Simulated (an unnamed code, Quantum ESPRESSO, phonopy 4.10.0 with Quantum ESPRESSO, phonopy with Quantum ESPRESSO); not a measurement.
**BaThO3 (Pm-3m): zone-centre modes from displaced atoms**

Is this structure of BaThO3 (Pm-3m) stable at the zone centre?

Method: DFT LDA, scalar-relativistic, plane waves, norm-conserving (PseudoDojo; actinides from the unnamed code's generator) pseudopotentials (first level), in Quantum ESPRESSO 7.5.

The database entry behind the starting cell is an old determination (1934), so it need not match the best structure at ambient conditions.

### Step 1. The starting structure

Symmetry: Pm-3m, No. 221, cubic system. The conventional cell has a = 4.480 Å, b = 4.480 Å, c = 4.480 Å, α = 90.00°, β = 90.00°, γ = 90.00°. Ba has 12 O at 3.17 Å nearest. Th has 6 O at 2.24 Å nearest. Nearest to O lie 2 Th at 2.24 Å and 4 Ba at 3.17 Å. Farther neighbours and most contacts between anions are not listed.

### Step 2. A first look

A cheap run with smearing and empty bands tells whether the crystal has a gap, which sets the smearing width and the k meshes later on.

This step: DFT LDA, scalar-relativistic, plane waves, PAW (unnamed code).

input.yaml

```yaml
crystal:
  lattice:
    - [4.48, 0.0, 0.0]
    - [0.0, 4.48, 0.0]
    - [0.0, 0.0, 4.48]
  atoms:
    - { symbol: Ba, position: [0.0, 0.0, 0.0] }
    - { symbol: Th, position: [0.5, 0.5, 0.5] }
    - { symbol: O, position: [0.5, 0.5, 0.0] }
    - { symbol: O, position: [0.0, 0.5, 0.5] }
    - { symbol: O, position: [0.5, 0.0, 0.5] }
kpoints:
  mp_grid: { grid: [4, 4, 4] }
hamiltonian:
  xc: lda
scf:
  occupations: { method: gaussian, width: 0.1 }
output:
  forces: true
  stress: true
  eigenvalues: true
```

Started as:

```
$ dft run input.yaml --threads 2 --pin off --max-ram 5120MiB --backend cpu --events-out ev --progress --plain --runs-dir out
```

Planned after this: displaced cells, Quantum ESPRESSO LDA; force constants by phonopy, Quantum ESPRESSO LDA. Settings of the main run: X LDA, P PseudoDojo norm-conserving, cutoff 122 Ry, smearing width 0.002 Ry, 4×4×4 k-mesh, 1×1×1 supercell, displacement 0.01 Å, n displaced cells 3.

**Question.** What will these runs give for the highest optical zone-centre mode (first level)?

With Quantum ESPRESSO LDA the optical modes of BaThO3 at the zone centre run from 133i to 528 cm⁻¹, so the structure is a saddle point at this level. Without the LO-TO term the highest polar mode is the transverse one. No LO-TO term was added to the displaced-cell results, so polar modes near Γ lack their splitting. These are harmonic frequencies in the cell as listed, which was not relaxed: anharmonic shifts and linewidths are left out, and soft modes can hang on that cell.

* highest optical zone-centre mode (no LO-TO term) (first level): 528.0 cm⁻¹

Spin-orbit coupling is left out, which can matter for the heavy elements here.

Wall times in the study that this comes from, which may hold more runs than are used here (LDA, BaThO3, 5 atoms, k-mesh 4×4×4), all on 2 threads of AMD EPYC 9R14 (Zen 4), shared host:

| program | run | cutoff | supercell | wall time |
| --- | --- | --- | --- | --- |
| unnamed code | SCF | 420 eV | – | 0.64 s |

[Host names and launcher messages were left out of these logs when they were recorded.]

[Logs are printed without paths, hosts, clocks, repeated set-up lines and the standing remarks that a program may print on its own settings, such as how far it seeks lower states.]

[Hosts, paths, dates, database ids (printed as entryN), source tags and the programs' standing remarks are cut or masked in the printed files.]
